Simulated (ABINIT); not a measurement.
# A GW chain in ABINIT: BeSe (F-43m), part 2 of 3

How does a plane-wave GW calculation on BeSe (F-43m) run from the first input to the gap?

ABINIT 10.8.3; PBE and many-body steps on it, plane waves. Known limits of the many-body steps: not at the basis limit; exchange with frozen shells missing; no spin-orbit coupling; coarse k mesh.

So far. Step 2 (Ground state): The gap is indirect, with the least direct gap 2.16 eV higher.

The database entry behind the starting cell differs from later determinations by our own check (about 1.3 % short), so it need not match the best structure at ambient conditions.

**3. Bands along the symmetry lines**

Level of this step: DFT, PBE, plane waves, norm-conserving pseudopotentials (ABINIT).

Levels along a band path, at the cheap level, show where the edges lie and whether the meshes to come will hold them.

Contents of run.abi:

```
acell 3*1.0 Angstrom
rprim 
  -0.000000000000 2.535000000000 2.535000000000
  2.535000000000 0.000000000000 2.535000000000
  2.535000000000 2.535000000000 -0.000000000000
ntypat 2
znucl 4 34
natom 2
typat 1 2
xred 
  0.000000000000 0.000000000000 0.000000000000
  0.250000000000 0.250000000000 0.250000000000
pp_dirpath "pseudos"
pseudos "Be.upf, Se.upf"
ecut 39
iscf -2
irdden 1
kptopt 0
nkpt 50
kpt 
  0.00000000 0.00000000 0.00000000
  -0.06250000 -0.06250000 0.00000000
  -0.12500000 -0.12500000 0.00000000
  -0.18750000 -0.18750000 0.00000000
  -0.25000000 -0.25000000 0.00000000
  -0.31250000 -0.31250000 0.00000000
  -0.37500000 -0.37500000 0.00000000
  -0.43750000 -0.43750000 0.00000000
  -0.50000000 -0.50000000 0.00000000
  -0.48437500 -0.48437500 0.03125000
  -0.46875000 -0.46875000 0.06250000
  -0.45312500 -0.45312500 0.09375000
  -0.43750000 -0.43750000 0.12500000
  -0.42187500 -0.42187500 0.15625000
  -0.40625000 -0.40625000 0.18750000
  -0.39062500 -0.39062500 0.21875000
  -0.37500000 -0.37500000 0.25000000
  -0.37500000 0.00000000 0.37500000
  -0.32812500 0.00000000 0.32812500
  -0.28125000 0.00000000 0.28125000
  -0.23437500 0.00000000 0.23437500
  -0.18750000 0.00000000 0.18750000
  -0.14062500 0.00000000 0.14062500
  -0.09375000 0.00000000 0.09375000
  -0.04687500 0.00000000 0.04687500
  0.00000000 0.00000000 0.00000000
  0.00000000 0.00000000 0.06250000
  0.00000000 0.00000000 0.12500000
  0.00000000 0.00000000 0.18750000
  0.00000000 0.00000000 0.25000000
  0.00000000 0.00000000 0.31250000
  0.00000000 0.00000000 0.37500000
  0.00000000 0.00000000 0.43750000
  0.00000000 0.00000000 0.50000000
  -0.06250000 -0.03125000 0.46875000
  -0.12500000 -0.06250000 0.43750000
  -0.18750000 -0.09375000 0.40625000
  -0.25000000 -0.12500000 0.37500000
  -0.31250000 -0.15625000 0.34375000
  -0.37500000 -0.18750000 0.31250000
  -0.43750000 -0.21875000 0.28125000
  -0.50000000 -0.25000000 0.25000000
  -0.50000000 -0.28125000 0.21875000
  -0.50000000 -0.31250000 0.18750000
  -0.50000000 -0.34375000 0.15625000
  -0.50000000 -0.37500000 0.12500000
  -0.50000000 -0.40625000 0.09375000
  -0.50000000 -0.43750000 0.06250000
  -0.50000000 -0.46875000 0.03125000
  -0.50000000 -0.50000000 0.00000000
istwfk *1
nband 17
nbdbuf 2
tolwfr 1e-08
nstep 40
prtwf 0
prtvol 0
indata_prefix "in"
outdata_prefix "out"
tmpdata_prefix "tmp"
```

Run with:

```sh
OMP_NUM_THREADS=1 mpirun -n 4 abinit run.abi > log
```

Numbers of over 12 decimals in the logs are rounded to 6 here.

The program printed:

```text
.Version 10.8.3 of ABINIT. v10.8.2 released Aug 2026.

 Symmetries : space group F-4 3 m (#216); Bravais cF (face-center cubic)
[... echo of the input left out ...]
== DATASET  1 ==================================================================
-   mpi_nproc: 4, omp_nthreads: 1 (-1 if OMP is not activated)

--- !DatasetInfo
iteration_state: {dtset: 1, }
dimensions: {natom: 2, nkpt: 50, mband: 17, nsppol: 1, nspinor: 1, nspden: 1, mpw: 2637, }
cutoff_energies: {ecut:  39.0, pawecutdg:  -1.0, }
electrons: {nelect:   2.00000000E+01, charge:   0.00000000E+00, occopt:   1.00000000E+00, tsmear:   1.00000000E-02, }

 Real(R)+Recip(G) space primitive vectors, cartesian coordinates (Bohr,Bohr^-1):
 R(1)=  0.0000000  4.7904557  4.7904557  G(1)= -0.1043742  0.1043742  0.1043742
 R(2)=  4.7904557  0.0000000  4.7904557  G(2)=  0.1043742 -0.1043742  0.1043742
 R(3)=  4.7904557  4.7904557  0.0000000  G(3)=  0.1043742  0.1043742 -0.1043742
 Unit cell volume ucvol=  2.1986722E+02 bohr^3
 Angles (23,13,12)=  6.00000000E+01  6.00000000E+01  6.00000000E+01 degrees

 getcut: wavevector=  0.0000  0.0000  0.0000  ngfft=  40  40  40
         ecut(hartree)=     39.000   => boxcut(ratio)=   2.10025

--- Pseudopotential description ------------------------------------------------
- Be Generated using ONCVPSP code by D. R. Hamann
-  4.00000   4.00000  171031                  znucl, zion, pspdat
12 -101130 1 -1 1358                          pspcod,pspxc,lmax,lloc,mmax
     nproj     2     2     0
  pspatm : epsatm=    3.09777737
         --- l  ekb(1:nproj) -->
             0   -6.963791   -2.566656
             1   -2.597416   -0.573818
 pspatm: atomic psp has been read  and splines computed

- Se Generated using ONCVPSP code by D. R. Hamann
- 34.00000  16.00000  171031                  znucl, zion, pspdat
12 -101130 2 -1 1214                          pspcod,pspxc,lmax,lloc,mmax
     nproj     2     2     2
  pspatm : epsatm=   29.53331881
         --- l  ekb(1:nproj) -->
             0    8.980642    1.012006
[...]
pspatm: atomic psp has been read  and splines computed

--------------------------------------------------------------------------------

================================================================================
 prteigrs : about to open file out_EIG
 Non-SCF case, kpt    1 (  0.00000  0.00000  0.00000), residuals and eigenvalues=
  3.15E-09  8.97E-10  1.87E-09  5.22E-09  3.07E-09  4.83E-09  3.47E-09  1.43E-09
  2.21E-09  3.03E-09  2.36E-09  2.90E-09  4.57E-09  8.71E-09  3.71E-09  9.73E-09
  1.09E-07
 -3.5087E+00 -1.5711E+00 -1.5711E+00 -1.5711E+00 -1.5708E+00 -1.5708E+00
 -3.6727E-01  1.5048E-01  1.5048E-01  1.5048E-01  3.2313E-01  3.3511E-01
  3.3511E-01  3.3511E-01  6.0338E-01  6.1793E-01  6.1793E-01
 Non-SCF case, kpt    2 ( -0.06250 -0.06250  0.00000), residuals and eigenvalues=
[...]
Non-SCF case, kpt    3 ( -0.12500 -0.12500  0.00000), residuals and eigenvalues=
[...]
1.61E-05
[...]
3.7267E-01  3.7267E-01  5.2667E-01  6.3042E-01  6.3131E-01
[...]
Non-SCF case, kpt   49 ( -0.50000 -0.46875  0.03125), residuals and eigenvalues=
[...]
5.9091E-01  5.9246E-01  7.0194E-01  7.0334E-01  7.5878E-01
 Non-SCF case, kpt   50 ( -0.50000 -0.50000  0.00000), residuals and eigenvalues=
[...]
-3.5087E+00 -1.5711E+00 -1.5710E+00 -1.5710E+00 -1.5708E+00 -1.5708E+00
 -2.9557E-01 -4.4283E-02  4.7209E-02  4.7209E-02  2.4369E-01  3.0482E-01
  5.9517E-01  5.9517E-01  7.0882E-01  7.1081E-01  7.6549E-01

--- !ResultsGS
iteration_state: {dtset: 1, }
comment   : Summary of ground state results
lattice_vectors:
- [ -0.0000000,   4.7904557,   4.7904557, ]
- [  4.7904557,   0.0000000,   4.7904557, ]
- [  4.7904557,   4.7904557,  -0.0000000, ]
lattice_lengths: [   6.77473,    6.77473,    6.77473, ]
lattice_angles: [ 60.000,  60.000,  60.000, ] # degrees, (23, 13, 12)
lattice_volume:   2.1986722E+02
convergence: {deltae:  0.000E+00, res2:  0.000E+00, residm:  9.963E-09, diffor:  0.000E+00, }
etotal    :  -1.35248268E+02
entropy   :   0.00000000E+00
fermie    :   1.50479121E-01
cartesian_stress_tensor: null
pressure_GPa: null
xred      :
- [  0.0000E+00,   0.0000E+00,   0.0000E+00, Be]
- [  2.5000E-01,   2.5000E-01,   2.5000E-01, Se]
cartesian_forces: null
force_length_stats: {min: null, max: null, mean: null, }

 Integrated electronic density in atomic spheres:
 ------------------------------------------------
 Atom  Sphere_radius  Integrated_density
[...]
================================================================================

 ----iterations are completed or convergence reached----

 Mean square residual over all n,k,spin=   44.974E-10; max=  99.628E-10
 reduced coordinates (array xred) for    2 atoms
       0.000000000000      0.000000000000      0.000000000000
       0.250000000000      0.250000000000      0.250000000000

 cartesian coordinates (angstrom) at end:
    1      0.000000     0.000000     0.000000
    2      1.267500     1.267500     1.267500
 length scales=  1.889726125908  1.889726125908  1.889726125908 bohr
              =  1.000000000000  1.000000000000  1.000000000000 angstroms
 prteigrs : about to open file out_EIG
 Eigenvalues (hartree) for nkpt=  50  k points:
 kpt#   1, nband= 17, wtk=  1.00000, kpt=  0.0000  0.0000  0.0000 (reduced coord)
[...]
kpt#   2, nband= 17, wtk=  1.00000, kpt= -0.0625 -0.0625  0.0000 (reduced coord)
[...]
kpt#   3, nband= 17, wtk=  1.00000, kpt= -0.1250 -0.1250  0.0000 (reduced coord)
[...]
kpt#  49, nband= 17, wtk=  1.00000, kpt= -0.5000 -0.4687  0.0313 (reduced coord)
[...]
0.75878
 kpt#  50, nband= 17, wtk=  1.00000, kpt= -0.5000 -0.5000  0.0000 (reduced coord)
  -3.50872   -1.57110   -1.57101   -1.57101   -1.57083   -1.57077   -0.29557   -0.04428
   0.04721    0.04721    0.24369    0.30482    0.59517    0.59517    0.70882    0.71081
   0.76549

== END DATASET(S) ==============================================================
================================================================================

 -outvars: echo values of variables after computation  --------
            nband          17
             nkpt          50
          spgroup         216
 [... the other variables as echoed above ...]

 Calculation completed.
```

Run time: 10 s. Hardware: 4 MPI ranks of Arm Neoverse V1, shared host; peak memory 0.27 GiB.

This step gave:

```yaml
gap: 2.536 eV
k_of_the_valence_top: 0, 0, 0
k_of_the_conduction_bottom: -0.5, -0.5, 0
least_direct_gap: 4.698 eV
```

The gap is 2.536 eV, as in the run before at this level.

The electronic bands at the labelled points (eV, zero at the top of the highest filled band):

```csv
point,band 7,band 8,band 9,band 10,band 11,band 12,band 13,band 14
Γ,-14.09,0.00,0.00,0.00,4.70,5.02,5.02,5.02
halfway,-13.27,-3.03,-1.75,-1.75,3.75,5.88,8.19,8.19
X,-12.14,-5.30,-2.81,-2.81,2.54,4.20,12.10,12.10
halfway,-12.13,-5.18,-3.37,-2.69,3.05,4.86,11.39,11.53
U,-12.15,-4.85,-4.26,-2.35,3.72,6.93,9.95,10.39
jump to K,-12.15,-4.85,-4.26,-2.35,3.72,6.93,9.95,10.39
halfway,-13.21,-3.79,-2.32,-0.66,5.47,6.23,6.70,8.00
Γ,-14.09,0.00,0.00,0.00,4.70,5.02,5.02,5.02
halfway,-13.48,-3.55,-0.67,-0.67,4.64,5.96,5.96,8.65
L,-12.64,-5.98,-1.14,-1.14,4.51,6.00,6.00,10.15
halfway,-12.39,-5.47,-3.00,-1.99,5.51,5.84,8.56,9.93
W,-12.10,-4.58,-4.03,-3.50,6.20,7.30,7.40,8.30
halfway,-12.12,-5.06,-3.32,-3.19,3.79,5.27,10.28,10.81
X,-12.14,-5.30,-2.81,-2.81,2.54,4.20,12.10,12.10
```

The electronic bands as a text plot (rows in eV, shown from -8.0 to 8.5 only):

```
    8.2 |     ++            +++++                        ++
    7.5 |                   ++++ ++        +         +    ++
    6.8 |    +            +   +++  ++               +    + +
    6.1 |  +++++         +      +++      ++ +++++++++ +++++ +
    5.4 | +     ++      +     ++++++++  ++++         +++   + +
    4.7 |++++     +    +    ++     ++++++++++++++++++       + ++
    4.1 |    +++   ++++   ++                                 +  +
    3.4 |       ++     +++                                    +
    2.7 |         +++++                                        ++
    2.0 |
    1.3 |
    0.6 |
   -0.1 |**                      **********
   -0.8 |  **                 ***  ***     ******
   -1.5 |  *****            **   ****    **      *****
   -2.1 |    *  **       ***    *          *        ****
   -2.8 |     **  *******     ** **                   * *     ***
   -3.5 |              **   **  *           *          * *****
   -4.2 |       **       ***  **             **         ****
   -4.9 |         ***  *******                         *********
   -5.6 |            **                        **   ***         *
   -6.3 |                                        ***
   -7.0 |
   -7.7 |
         Γ           X  U|K            Γ         L        W     X
```

**4. Empty states on the mesh, 4×4×4 mesh, 32 bands**

The sums over transitions need many empty states on a uniform mesh; this step solves for them.

Contents of run.abi:

```
acell 3*1.0 Angstrom
rprim 
  -0.000000000000 2.535000000000 2.535000000000
  2.535000000000 0.000000000000 2.535000000000
  2.535000000000 2.535000000000 -0.000000000000
ntypat 2
znucl 4 34
natom 2
typat 1 2
xred 
  0.000000000000 0.000000000000 0.000000000000
  0.250000000000 0.250000000000 0.250000000000
pp_dirpath "pseudos"
pseudos "Be.upf, Se.upf"
ecut 39
ngkpt 4 4 4
nshiftk 1
shiftk 0 0 0
kptopt 1
chksymbreak 0
iscf -2
irdden 1
istwfk *1
nband 32
nbdbuf 4
tolwfr 1e-09
nstep 60
prtvol 0
indata_prefix "in"
outdata_prefix "out"
tmpdata_prefix "tmp"
```

The program printed:

```text
.Version 10.8.3 of ABINIT. v10.8.2 released Aug 2026.

 Symmetries : space group F-4 3 m (#216); Bravais cF (face-center cubic)
[... echo of the input left out ...]
== DATASET  1 ==================================================================
-   mpi_nproc: 4, omp_nthreads: 1 (-1 if OMP is not activated)

--- !DatasetInfo
iteration_state: {dtset: 1, }
dimensions: {natom: 2, nkpt: 8, mband: 32, nsppol: 1, nspinor: 1, nspden: 1, mpw: 2637, }
cutoff_energies: {ecut:  39.0, pawecutdg:  -1.0, }
electrons: {nelect:   2.00000000E+01, charge:   0.00000000E+00, occopt:   1.00000000E+00, tsmear:   1.00000000E-02, }

 Real(R)+Recip(G) space primitive vectors, cartesian coordinates (Bohr,Bohr^-1):
 R(1)=  0.0000000  4.7904557  4.7904557  G(1)= -0.1043742  0.1043742  0.1043742
 R(2)=  4.7904557  0.0000000  4.7904557  G(2)=  0.1043742 -0.1043742  0.1043742
 R(3)=  4.7904557  4.7904557  0.0000000  G(3)=  0.1043742  0.1043742 -0.1043742
 Unit cell volume ucvol=  2.1986722E+02 bohr^3
 Angles (23,13,12)=  6.00000000E+01  6.00000000E+01  6.00000000E+01 degrees

 getcut: wavevector=  0.0000  0.0000  0.0000  ngfft=  40  40  40
         ecut(hartree)=     39.000   => boxcut(ratio)=   2.10025

--- Pseudopotential description ------------------------------------------------
- Be Generated using ONCVPSP code by D. R. Hamann
-  4.00000   4.00000  171031                  znucl, zion, pspdat
12 -101130 1 -1 1358                          pspcod,pspxc,lmax,lloc,mmax
     nproj     2     2     0
  pspatm : epsatm=    3.09777737
         --- l  ekb(1:nproj) -->
             0   -6.963791   -2.566656
             1   -2.597416   -0.573818
 pspatm: atomic psp has been read  and splines computed

- Se Generated using ONCVPSP code by D. R. Hamann
- 34.00000  16.00000  171031                  znucl, zion, pspdat
12 -101130 2 -1 1214                          pspcod,pspxc,lmax,lloc,mmax
     nproj     2     2     2
  pspatm : epsatm=   29.53331881
         --- l  ekb(1:nproj) -->
             0    8.980642    1.012006
[...]
pspatm: atomic psp has been read  and splines computed

--------------------------------------------------------------------------------

================================================================================
 prteigrs : about to open file out_EIG
 Non-SCF case, kpt    1 (  0.00000  0.00000  0.00000), residuals and eigenvalues=
  3.27E-10  5.79E-10  5.01E-10  5.18E-10  2.55E-10  4.01E-10  8.87E-11  2.00E-10
  2.85E-10  3.11E-10  2.03E-10  7.78E-11  1.97E-10  4.93E-10  2.69E-10  7.85E-11
  7.73E-10  4.70E-11  1.02E-10  4.98E-10  2.76E-10  4.15E-10  9.49E-10  9.03E-10
[...]
-3.5087E+00 -1.5711E+00 -1.5711E+00 -1.5711E+00 -1.5708E+00 -1.5708E+00
 -3.6727E-01  1.5048E-01  1.5048E-01  1.5048E-01  3.2313E-01  3.3511E-01
  3.3511E-01  3.3511E-01  6.0338E-01  6.1793E-01  6.1793E-01  6.9316E-01
  6.9316E-01  6.9316E-01  8.5653E-01  1.2109E+00  1.2109E+00  1.2109E+00
  1.3749E+00  1.3749E+00  1.3749E+00  1.4392E+00  1.4392E+00  1.4422E+00
  1.4422E+00  1.4422E+00
 prteigrs : prtvol=0 or 1, do not print more k-points.

--- !ResultsGS
iteration_state: {dtset: 1, }
comment   : Summary of ground state results
lattice_vectors:
- [ -0.0000000,   4.7904557,   4.7904557, ]
- [  4.7904557,   0.0000000,   4.7904557, ]
- [  4.7904557,   4.7904557,  -0.0000000, ]
lattice_lengths: [   6.77473,    6.77473,    6.77473, ]
lattice_angles: [ 60.000,  60.000,  60.000, ] # degrees, (23, 13, 12)
lattice_volume:   2.1986722E+02
convergence: {deltae:  0.000E+00, res2:  0.000E+00, residm:  9.951E-10, diffor:  0.000E+00, }
etotal    :  -1.35248268E+02
entropy   :   0.00000000E+00
fermie    :   1.50479121E-01
cartesian_stress_tensor: null
pressure_GPa: null
xred      :
- [  0.0000E+00,   0.0000E+00,   0.0000E+00, Be]
- [  2.5000E-01,   2.5000E-01,   2.5000E-01, Se]
cartesian_forces: null
force_length_stats: {min: null, max: null, mean: null, }

 Integrated electronic density in atomic spheres:
 ------------------------------------------------
 Atom  Sphere_radius  Integrated_density
[...]
================================================================================

 ----iterations are completed or convergence reached----

 Mean square residual over all n,k,spin=   45.135E-11; max=  99.510E-11
 reduced coordinates (array xred) for    2 atoms
       0.000000000000      0.000000000000      0.000000000000
       0.250000000000      0.250000000000      0.250000000000

 cartesian coordinates (angstrom) at end:
    1      0.000000     0.000000     0.000000
    2      1.267500     1.267500     1.267500
 length scales=  1.889726125908  1.889726125908  1.889726125908 bohr
              =  1.000000000000  1.000000000000  1.000000000000 angstroms
 prteigrs : about to open file out_EIG
 Eigenvalues (hartree) for nkpt=   8  k points:
 kpt#   1, nband= 32, wtk=  0.01563, kpt=  0.0000  0.0000  0.0000 (reduced coord)
[...]
0.61793    0.69316    0.69316    0.69316    0.85653    1.21086    1.21086    1.21086
   1.37494    1.37494    1.37494    1.43915    1.43915    1.44220    1.44220    1.44220
 prteigrs : prtvol=0 or 1, do not print more k-points.

== END DATASET(S) ==============================================================
================================================================================

 -outvars: echo values of variables after computation  --------
            nband          32
             nkpt           8
          spgroup         216
 [... the other variables as echoed above ...]

 Calculation completed.
```

Wall time 4.9 s (4 MPI ranks); peak memory 0.25 GiB.

Numbers from this step:

```
gap                                                           : 2.536 eV
k of the valence top                                          : 0, 0, 0
k of the conduction bottom                                    : 0.5, 0.5, 0
least direct gap                                              : 4.698 eV
k points computed                                             : 8
lowest point of the top converged band, above the valence top : 28.72 eV
```

On this mesh the gap is 2.536 eV.

**5. Screening, 4×4×4 mesh, 28 bands, screening to 87.1 eV**

The RPA dielectric matrix is built and inverted for each q.

This step: RPA screening on PBE, plane waves, norm-conserving pseudopotentials.

run.abi, as its differences from that of step 4:

```diff
@@ -20,10 +20,11 @@
 chksymbreak 0
-iscf -2
-irdden 1
 istwfk *1
-nband 32
-nbdbuf 4
-tolwfr 1e-09
-nstep 60
-prtvol 0
+occopt 1
+irdwfk 1
+optdriver 3
+nband 28
+ecuteps 3.2
+inclvkb 2
+awtr 1
+symchi 1
 indata_prefix "in"
```

The program printed:

```text
.Version 10.8.3 of ABINIT. v10.8.2 released Aug 2026.

 Symmetries : space group F-4 3 m (#216); Bravais cF (face-center cubic)
[... echo of the input left out ...]
== DATASET  1 ==================================================================
-   mpi_nproc: 4, omp_nthreads: 1 (-1 if OMP is not activated)

--- !DatasetInfo
iteration_state: {dtset: 1, }
dimensions: {natom: 2, nkpt: 8, mband: 28, nsppol: 1, nspinor: 1, nspden: 1, mpw: 2637, }
cutoff_energies: {ecut:  39.0, pawecutdg:  -1.0, }
electrons: {nelect:   2.00000000E+01, charge:   0.00000000E+00, occopt:   1.00000000E+00, tsmear:   1.00000000E-02, }

 SCREENING: Calculation of the susceptibility and dielectric matrices

 Based on a program developped by R.W. Godby, V. Olevano, G. Onida, and L. Reining.
 Incorporated in ABINIT by V. Olevano, G.-M. Rignanese, and M. Torrent.
.Using double precision arithmetic ; gwpc =  8

[... cell and pseudopotentials left out ...]
--------------------------------------------------------------------------------

 ==== K-mesh for the wavefunctions ====
 Number of points in the irreducible wedge :     8
[... list of points left out ...]
 Together with 24 symmetry operations and time-reversal symmetry
 yields    64 points in the full Brillouin Zone.

 ==== Q-mesh for the screening function ====
 Number of points in the irreducible wedge :     8
[... list of points left out ...]
 Together with 24 symmetry operations and time-reversal symmetry
 yields    64 points in the full Brillouin Zone.

 setmesh: FFT mesh size selected  =    24x   24x   24
          total number of points  =        13824

 vcoul_init : cutoff-mode = AUXILIARY_FUNCTION
 q-points for optical limit:   1
     1)      0.000010    0.000020    0.000030

- screening: taking advantage of time-reversal symmetry
- Maximum band index for partially occupied states nbvw = 10
- Remaining bands to be divided among processors   nbcw = 18
- Number of bands treated by each node ~4

 Number of electrons calculated from density =   20.0000; Expected =   20.0000
 average of density, n =  0.090964
 r_s =    1.3794
 omega_plasma =   29.0931 [eV]

 calculating chi0 at frequencies [eV] :
  1    0.000000E+00    0.000000E+00
  2    0.000000E+00    2.909312E+01

--------------------------------------------------------------------------------
  q-point number  1        q = ( 0.000000, 0.000000, 0.000000) [r.l.u.]
--------------------------------------------------------------------------------
[... chi0 elements left out ...]
 For q-point:  0.000010 0.000020 0.000030
  dielectric constant =   6.9138
  dielectric constant without local fields =   7.8941

  Average fulfillment of the sum rule on Im[epsilon] for q-point    1 :     27.89  [%]
[... wings left out ...]
  q-point number  2        q = ( 0.250000, 0.000000, 0.000000) [r.l.u.]
--------------------------------------------------------------------------------
[... chi0 elements left out ...]
  Average fulfillment of the sum rule on Im[epsilon] for q-point    2 :     43.44  [%]

 [... 6 further q-points ...]
```

The job ended after 4.5 s (4 MPI ranks; peak memory 0.39 GiB).

Numbers from this step:

| Property | Result |
| --- | --- |
| ε∞ with local fields, on this mesh, along the program's q direction | 6.914 |
| the same without local fields | 7.894 |
| plasma frequency | 29.09 eV |
| plane waves in the screening matrix | 59 |

Local fields lower ε∞ by 12 %. On a Γ-centred mesh this coarse the value itself is usually too large, while a short band sum pulls it down.

(Continued in part 3 of 3.)

[Paths, hosts, dates, memory and timing lines, banners, echoed tables and standing remarks are left out of the program output.]

[Logs are printed without paths, hosts, clocks, repeated set-up lines and the standing remarks that a program may print on its own settings, such as how far it seeks lower states.]

[Runs of the session that timed out or met a known fault of the program may be left out.]

[Hosts, paths, dates, database ids (printed as entryN), source tags and the programs' standing remarks are cut or masked in the printed files.]

[G0W0 gaps are taken among the corrected bands and points alone; a level outside them can change the order at an edge.]

[Where the unnamed code stands beside ABINIT at settings called matched, ABINIT's density can come from a denser mesh and the files from another edition; pairs whose starting gaps differed by over 0.03 eV were left out, so agreement reads better than it is.]
